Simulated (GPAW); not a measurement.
# TlCl: what the settings do to the optical spectrum

Aim: to see which settings the spectrum of TlCl depends on, and what each costs. The cell comes from an older database entry, whose edges can differ from later determinations, mostly by under a per cent.

Method: DFT, PBE, plane-wave PAW (GPAW data sets), scalar-relativistic, RPA, optical limit, in GPAW 26.7.0.

This is a report of a sequence of runs, with most program output left out.

The database entry behind the starting cell differs from later determinations by our own check (0.1 to 0.3 % short, probably kX units), so it need not match the best structure at ambient conditions.

**1. Set-up**

The structure is cubic, space group Pm-3m (No. 221). The conventional cell has a = 3.834 Å, b = 3.834 Å, c = 3.834 Å, α = 90.00°, β = 90.00°, γ = 90.00°. Nearest to Tl lie 8 Cl at 3.32 Å. Nearest to Cl lie 8 Tl at 3.32 Å. Farther neighbours and most contacts between anions are not listed.

Coordinates:

```xyz
2
Lattice="3.8340 0.0000 0.0000 0.0000 3.8340 0.0000 0.0000 0.0000 3.8340" Properties=species:S:1:pos:R:3 pbc="T T T"
Tl    0.0000    0.0000    0.0000
Cl    1.9170    1.9170    1.9170
```

**2. Bands for the response**

The response needs many more empty bands than the density does.

This step: DFT, PBE, plane-wave PAW (GPAW data sets), scalar-relativistic, bands at fixed density (GPAW 26.7.0).

nscf.py reads:

```python
from ase.dft.bandgap import bandgap
from gpaw import GPAW, FermiDirac

calc = GPAW('gs.gpw').fixed_density(kpts={'size': (9, 9, 9), 'gamma': True}, nbands=58, convergence={'bands': 52},
                                    occupations=FermiDirac(0.001), txt='nscf.txt')
print('gap (eV)', bandgap(calc, output=None)[0])
print('direct gap (eV)', bandgap(calc, direct=True, output=None)[0])
print('top band over the Fermi level (eV)', min(calc.get_eigenvalues(kpt=k)[51] for k in range(len(calc.get_ibz_k_points()))) - calc.get_fermi_level())
calc.write('full.gpw', mode='all')
```

Started as:

```console
OMP_NUM_THREADS=1 python nscf.py
```

It took 52 s on 1 thread of Arm Neoverse V1, shared host; peak memory 0.2 GiB.

Numbers from this step:

```
gap on the k-mesh      : 2.321 eV
direct gap on the mesh : 2.321 eV
```

**3. Dielectric function, RPA**

Local fields let the induced charge screen the field inside the cell, which as a rule lowers ε, most along directions where the density is uneven.

This step: DFT, PBE, plane-wave PAW (GPAW data sets), scalar-relativistic, RPA, optical limit (GPAW 26.7.0).

df.py reads:

```python
from gpaw.response.df import DielectricFunction

df = DielectricFunction('full.gpw', frequencies={'type': 'nonlinear', 'domega0': 0.03, 'omega2': 8},
                        ecut=50,
                        eta=0.15,
                        nbands=52,
                        txt='df.txt')
for direction in ['x']:
    df.get_dielectric_function(xc='RPA', direction=direction, filename=f'df_{direction}.csv')
```

Started as:

```console
OMP_NUM_THREADS=1 python df.py
```

Wall time 7 s (1 thread); peak memory 0.24 GiB.

Numbers from this step:

| Property | Result |
| --- | --- |
| electronic dielectric constant ε∞, mean over x, y and z (by symmetry where fewer were run) | 4.989 |
| main peak of Im epsilon, first axis | 5.342 eV |

Values under the direct gap are tails of Lorentzian lines. Im ε, E ∥ x against photon energy; read off at these points:

photon energy (eV), Im ε, E ∥ x and a bar:
```
     0.00       0.00 
     0.50       0.02 
     1.00       0.06 
     1.50       0.10 
     2.00       0.25 #
     2.50       0.76 ##
     3.00       1.35 ####
     3.50       1.73 #####
     4.00       4.47 ##############
     4.50       5.20 ################
     5.00       8.98 ############################
     5.32       9.61 ##############################
     5.50       8.44 ##########################
     6.00       5.62 ##################
     6.50       3.60 ###########
     7.00       3.23 ##########
     7.50       2.52 ########
     8.00       2.72 ########
     8.50       2.07 ######
     9.00       1.12 ###
     9.50       1.29 ####
    10.00       1.65 #####
    10.50       1.88 ######
    11.00       1.63 #####
    11.50       1.11 ###
    12.00       0.84 ###
    12.50       1.03 ###
    13.00       1.10 ###
    13.50       1.29 ####
```

The Im ε, E ∥ x has its highest peak at 5.32 eV. 

**4. Scissors of 0.4 eV**

A scissors shift moves all empty bands up rigidly, as a cheap stand-in for the quasiparticle correction.

df.py: that of step 3 with these lines changed.

```diff
@@ -6,2 +6,3 @@
                         nbands=52,
+                        eshift=0.4,
                         txt='df.txt')
```

Started as:

```console
OMP_NUM_THREADS=1 python df.py
```

Wall time 6.9 s (1 thread); peak memory 0.24 GiB.

This step gave:

- electronic dielectric constant ε∞, mean over x, y and z (by symmetry where fewer were run): 4.730
- main peak of Im epsilon, first axis: 5.743 eV

The runs together. The Im ε by photon energy; read off at these points:

```tsv
photon energy (eV)	base run	scissors of 0.4 eV
0.00	0	0
0.50	0.0247	0.0186
1.00	0.0552	0.0404
1.50	0.105	0.0709
2.00	0.254	0.127
2.50	0.757	0.352
3.00	1.35	1.01
3.50	1.73	1.66
4.00	4.47	2.13
4.50	5.20	4.82
5.00	8.98	5.51
5.32	9.61	8.30
5.50	8.44	9.04
5.77	5.62	9.60
6.00	5.62	7.17
6.50	3.60	5.19
7.00	3.23	3.32
7.50	2.52	3.20
8.00	2.72	2.57
8.50	2.07	2.66
9.00	1.12	2.02
9.50	1.29	1.05
10.00	1.65	1.32
10.50	1.88	1.75
11.00	1.63	1.85
11.50	1.11	1.48
12.00	0.844	1.10
12.50	1.03	0.819
13.00	1.10	0.995
13.50	1.29	1.12
```

ε∞ goes from 4.99 to 4.73 and the main peak goes from 5.34 to 5.74 eV, at about the same cost with the bands' step included (this step alone took 6.9 s, against 7 s).

The Im ε (base run) has its highest peak at 5.32 eV. 

**5. Scissors of 0.8 eV**

df.py: that of step 4 with these lines changed.

```diff
@@ -6,3 +6,3 @@
                         nbands=52,
-                        eshift=0.4,
+                        eshift=0.8,
                         txt='df.txt')
```

Started as:

```console
OMP_NUM_THREADS=1 python df.py
```

Elapsed: 7.1 s, on 1 thread; peak memory 0.24 GiB.

Read-outs, printed or worked out from the files:

| Item | Value |
| --- | --- |
| electronic dielectric constant ε∞, mean over x, y and z (by symmetry where fewer were run) | 4.507 |
| main peak of Im epsilon, first axis | 6.142 eV |

The runs together. Im ε against photon energy; read off at these points:

```tsv
photon energy (eV)	base run	scissors of 0.8 eV
0.00	0	0
0.50	0.0247	0.0145
1.00	0.0552	0.0309
1.50	0.105	0.0521
2.00	0.254	0.0844
2.50	0.757	0.151
3.00	1.35	0.526
3.50	1.73	1.56
4.00	4.47	1.96
4.50	5.20	2.55
5.00	8.98	5.04
5.32	9.61	5.20
5.50	8.44	6.17
6.00	5.62	9.00
6.12	5.06	9.63
6.50	3.60	6.08
7.00	3.23	4.73
7.50	2.52	3.36
8.00	2.72	3.35
8.50	2.07	2.81
9.00	1.12	2.64
9.50	1.29	1.94
10.00	1.65	1.08
10.50	1.88	1.34
11.00	1.63	1.69
11.50	1.11	1.73
12.00	0.844	1.35
12.50	1.03	1.06
13.00	1.10	0.932
13.50	1.29	1.05
```

ε∞ goes from 4.99 to 4.51 and the main peak goes from 5.34 to 6.14 eV, at about the same cost with the bands' step included (this step alone took 7.1 s, against 7 s).

The Im ε (base run) has its highest peak at 5.32 eV. 

**6. Scissors of 1.2 eV**

df.py: that of step 5 with these lines changed.

```diff
@@ -6,3 +6,3 @@
                         nbands=52,
-                        eshift=0.8,
+                        eshift=1.2,
                         txt='df.txt')
```

Started as:

```console
OMP_NUM_THREADS=1 python df.py
```

Elapsed: 7.2 s, on 1 thread; peak memory 0.24 GiB.

Read-outs, printed or worked out from the files:

* electronic dielectric constant ε∞, mean over x, y and z (by symmetry where fewer were run): 4.313
* main peak of Im epsilon, first axis: 6.542 eV

The runs together. Im ε against photon energy; read off at these points:

```tsv
photon energy (eV)	base run	scissors of 1.2 eV
0.00	0	0
0.50	0.0247	0.0116
1.00	0.0552	0.0244
1.50	0.105	0.0401
2.00	0.254	0.0618
2.50	0.757	0.0972
3.00	1.35	0.179
3.50	1.73	0.738
4.00	4.47	1.87
4.50	5.20	1.90
5.00	8.98	2.97
5.32	9.61	4.87
5.50	8.44	5.14
6.00	5.62	6.92
6.50	3.60	9.58
7.00	3.23	5.63
7.50	2.52	4.58
8.00	2.72	3.38
8.50	2.07	3.20
9.00	1.12	3.00
9.50	1.29	2.58
10.00	1.65	1.69
10.50	1.88	1.17
11.00	1.63	1.37
11.50	1.11	1.65
12.00	0.844	1.69
12.50	1.03	1.28
13.00	1.10	0.978
13.50	1.29	1.14
```

ε∞ goes from 4.99 to 4.31 and the main peak goes from 5.34 to 6.54 eV, at about the same cost with the bands' step included (this step alone took 7.2 s, against 7 s).

The Im ε (base run) has its highest peak at 5.32 eV. 

**7. Scissors of 1.6 eV**

df.py: that of step 6 with these lines changed.

```diff
@@ -6,3 +6,3 @@
                         nbands=52,
-                        eshift=1.2,
+                        eshift=1.6,
                         txt='df.txt')
```

Started as:

```console
OMP_NUM_THREADS=1 python df.py
```

It took 7.2 s on 1 thread; peak memory 0.24 GiB.

Numbers from this step:

| Item | Value |
| --- | --- |
| electronic dielectric constant ε∞, mean over x, y and z (by symmetry where fewer were run) | 4.143 |
| main peak of Im epsilon, first axis | 6.942 eV |

The runs together. The Im ε by photon energy; read off at these points:

```tsv
photon energy (eV)	base run	scissors of 1.6 eV
0.00	0	0
0.50	0.0247	0.00945
1.00	0.0552	0.0197
1.50	0.105	0.0319
2.00	0.254	0.0477
2.50	0.757	0.0707
3.00	1.35	0.111
3.50	1.73	0.216
4.00	4.47	0.764
4.50	5.20	1.52
5.00	8.98	1.76
5.32	9.61	2.62
5.50	8.44	3.74
6.00	5.62	5.37
6.50	3.60	8.08
6.93	3.35	9.68
7.00	3.23	9.49
7.50	2.52	5.82
8.00	2.72	4.29
8.50	2.07	3.42
9.00	1.12	2.83
9.50	1.29	2.92
10.00	1.65	2.32
10.50	1.88	1.38
11.00	1.63	1.27
11.50	1.11	1.50
12.00	0.844	1.80
12.50	1.03	1.71
13.00	1.10	1.20
13.50	1.29	0.919
```

ε∞ goes from 4.99 to 4.14 and the main peak goes from 5.34 to 6.94 eV, at about the same cost with the bands' step included (this step alone took 7.2 s, against 7 s).

The Im ε (base run) has its highest peak at 5.32 eV. 

**8. Scissors of 2 eV**

df.py: that of step 7 with these lines changed.

```diff
@@ -6,3 +6,3 @@
                         nbands=52,
-                        eshift=1.6,
+                        eshift=2.0,
                         txt='df.txt')
```

Started as:

```console
OMP_NUM_THREADS=1 python df.py
```

Elapsed: 7.3 s, on 1 thread; peak memory 0.24 GiB.

Read-outs, printed or worked out from the files:

| Quantity | Value |
| --- | --- |
| electronic dielectric constant ε∞, mean over x, y and z (by symmetry where fewer were run) | 3.991 |
| main peak of Im epsilon, first axis | 7.343 eV |

The runs together. Im ε against photon energy; read off at these points:

```tsv
photon energy (eV)	base run	scissors of 2 eV
0.00	0	0
0.50	0.0247	0.00784
1.00	0.0552	0.0163
1.50	0.105	0.0260
2.00	0.254	0.0380
2.50	0.757	0.0544
3.00	1.35	0.0792
3.50	1.73	0.125
4.00	4.47	0.272
4.50	5.20	0.781
5.00	8.98	1.38
5.32	9.61	1.87
5.50	8.44	1.76
6.00	5.62	4.50
6.50	3.60	5.23
7.00	3.23	9.02
7.32	3.10	9.66
7.50	2.52	8.52
8.00	2.72	5.68
8.50	2.07	3.67
9.00	1.12	3.27
9.50	1.29	2.57
10.00	1.65	2.76
10.50	1.88	2.11
11.00	1.63	1.17
11.50	1.11	1.32
12.00	0.844	1.68
12.50	1.03	1.91
13.00	1.10	1.67
13.50	1.29	1.14
```

ε∞ goes from 4.99 to 3.99 and the main peak goes from 5.34 to 7.34 eV, at about the same cost with the bands' step included (this step alone took 7.3 s, against 7 s).

The Im ε (base run) has its highest peak at 5.32 eV. 

**9. Cost and result**

Times include the step that made the bands; memory is that of the last step alone.

Times are for 1 thread of Arm Neoverse V1, shared host. The series side by side:

```tsv
no.	run	electronic dielectric constant ε∞, mean over x, y and z (by symmetry where fewer were run)	main peak of Im epsilon, first axis (eV)	time	memory (GiB)
1	dielectric function, RPA	4.989	5.342	59 s	0.24
2	scissors of 0.4 eV	4.730	5.743	59 s	0.24
3	scissors of 0.8 eV	4.507	6.142	59 s	0.24
4	scissors of 1.2 eV	4.313	6.542	59 s	0.24
5	scissors of 1.6 eV	4.143	6.942	59 s	0.24
6	scissors of 2 eV	3.991	7.343	59 s	0.24
```

**10. Outcome**

| Item | Value |
| --- | --- |
| electronic dielectric constant ε∞, mean over x, y and z (by symmetry where fewer were run) (RPA) | 4.99 |
| main peak of Im epsilon, first axis | 5.34 eV |

**Reading.** ε∞ moves most in “scissors of 2 eV” (-20 %), “scissors of 1.6 eV” (-17 %) and “scissors of 1.2 eV” (-14 %). On the mesh the gap is 2.32 eV and the least direct gap 2.32 eV. Across the runs of step 9 the electronic dielectric constant ε∞, mean over x, y and z (by symmetry where fewer were run) runs from 3.99 (scissors of 2 eV) to 4.99 (dielectric function, RPA). Excitons and phonon-assisted transitions are missing; PBE gaps are as a rule too small, which pulls the onset down and ε∞ up, while the missing spin-orbit coupling works the other way with such heavy atoms. Spin-orbit coupling is left out although heavy atoms are present. The sum runs over mesh points, so small or evenly spaced maxima can still be ripples of the mesh.

[Machine, clock and banner lines and Python warnings are left out of the logs.]

[Logs are printed without paths, hosts, clocks, repeated set-up lines and the standing remarks that a program may print on its own settings, such as how far it seeks lower states.]

[Hosts, paths, dates, database ids (printed as entryN), source tags and the programs' standing remarks are cut or masked in the printed files.]
